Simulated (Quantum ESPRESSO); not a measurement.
## CaO (Lime): pressure against volume, fitted and tested on a withheld row

System: CaO (Lime), 1 Ca and 1 O in the cell, space group Fm-3m. From the study “CaO (Lime): phonon frequency against volume, with a fit”.

Method: DFT LDA, scalar-relativistic, plane waves, PseudoDojo norm-conserving pseudopotentials (Quantum ESPRESSO 7.5). Settings shared by all rows: cutoff 92 Ry, 8×8×8 k-mesh, fixed occupations, SCF threshold 1.00e-12 Ry.

Each row is one run; the cell is scaled evenly and the fractional positions agree within 0.0002.

The table, with one value held back (times on 4 MPI ranks of Arm Neoverse V1, shared host):

```csv
volume (Å³/atom),pressure (GPa),time
12.231,9.15,6.1 s
12.622,?,6.3 s
13.012,0.00,7.1 s
13.402,-3.58,6.7 s
13.793,-6.62,6.8 s
```

Q: Fit the rows given and predict the pressure at volume = 12.622 Å³/atom.

**Law.** The bulk modulus is B = −dP/d ln V, and it changes with volume, so the pressure is fitted as a parabola in u = ln(V/13.012). In symbols, P = c0 + c1 u + c2 u², with pressure in GPa.

**Fit.** Least squares on 4 rows gives c0 = 0.0068951, c1 = -130.149 and c2 = 283.448.

```csv
volume (Å³/atom),u,computed,fit,computed − fit
12.231,-0.061898,9.15,9.149,0.001
13.012,0,0.00,0.007,-0.007
13.402,0.029532,-3.58,-3.589,0.009
13.793,0.058289,-6.62,-6.616,-0.004
```

At V = 13.012, where u = 0, the slope gives B = −dP/d ln V = 130 GPa. The fit crosses zero pressure at u = 5.3e-5, V = 13.01 Å³/atom.

**Prediction.** At volume = 12.622 Å³/atom, u = -0.030431, so the law predicts 4.230 GPa. The computed value is 4.20 GPa, 0.030 below the prediction (0.7 % of it). The row lies between fitted rows, so this is an interpolation.

[Host names and launcher messages were left out of these logs when they were recorded.]

[Logs are printed without paths, hosts, clocks, repeated set-up lines and the standing remarks that a program may print on its own settings, such as how far it seeks lower states.]

[Hosts, paths, dates, database ids (printed as entryN), source tags and the programs' standing remarks are cut or masked in the printed files.]
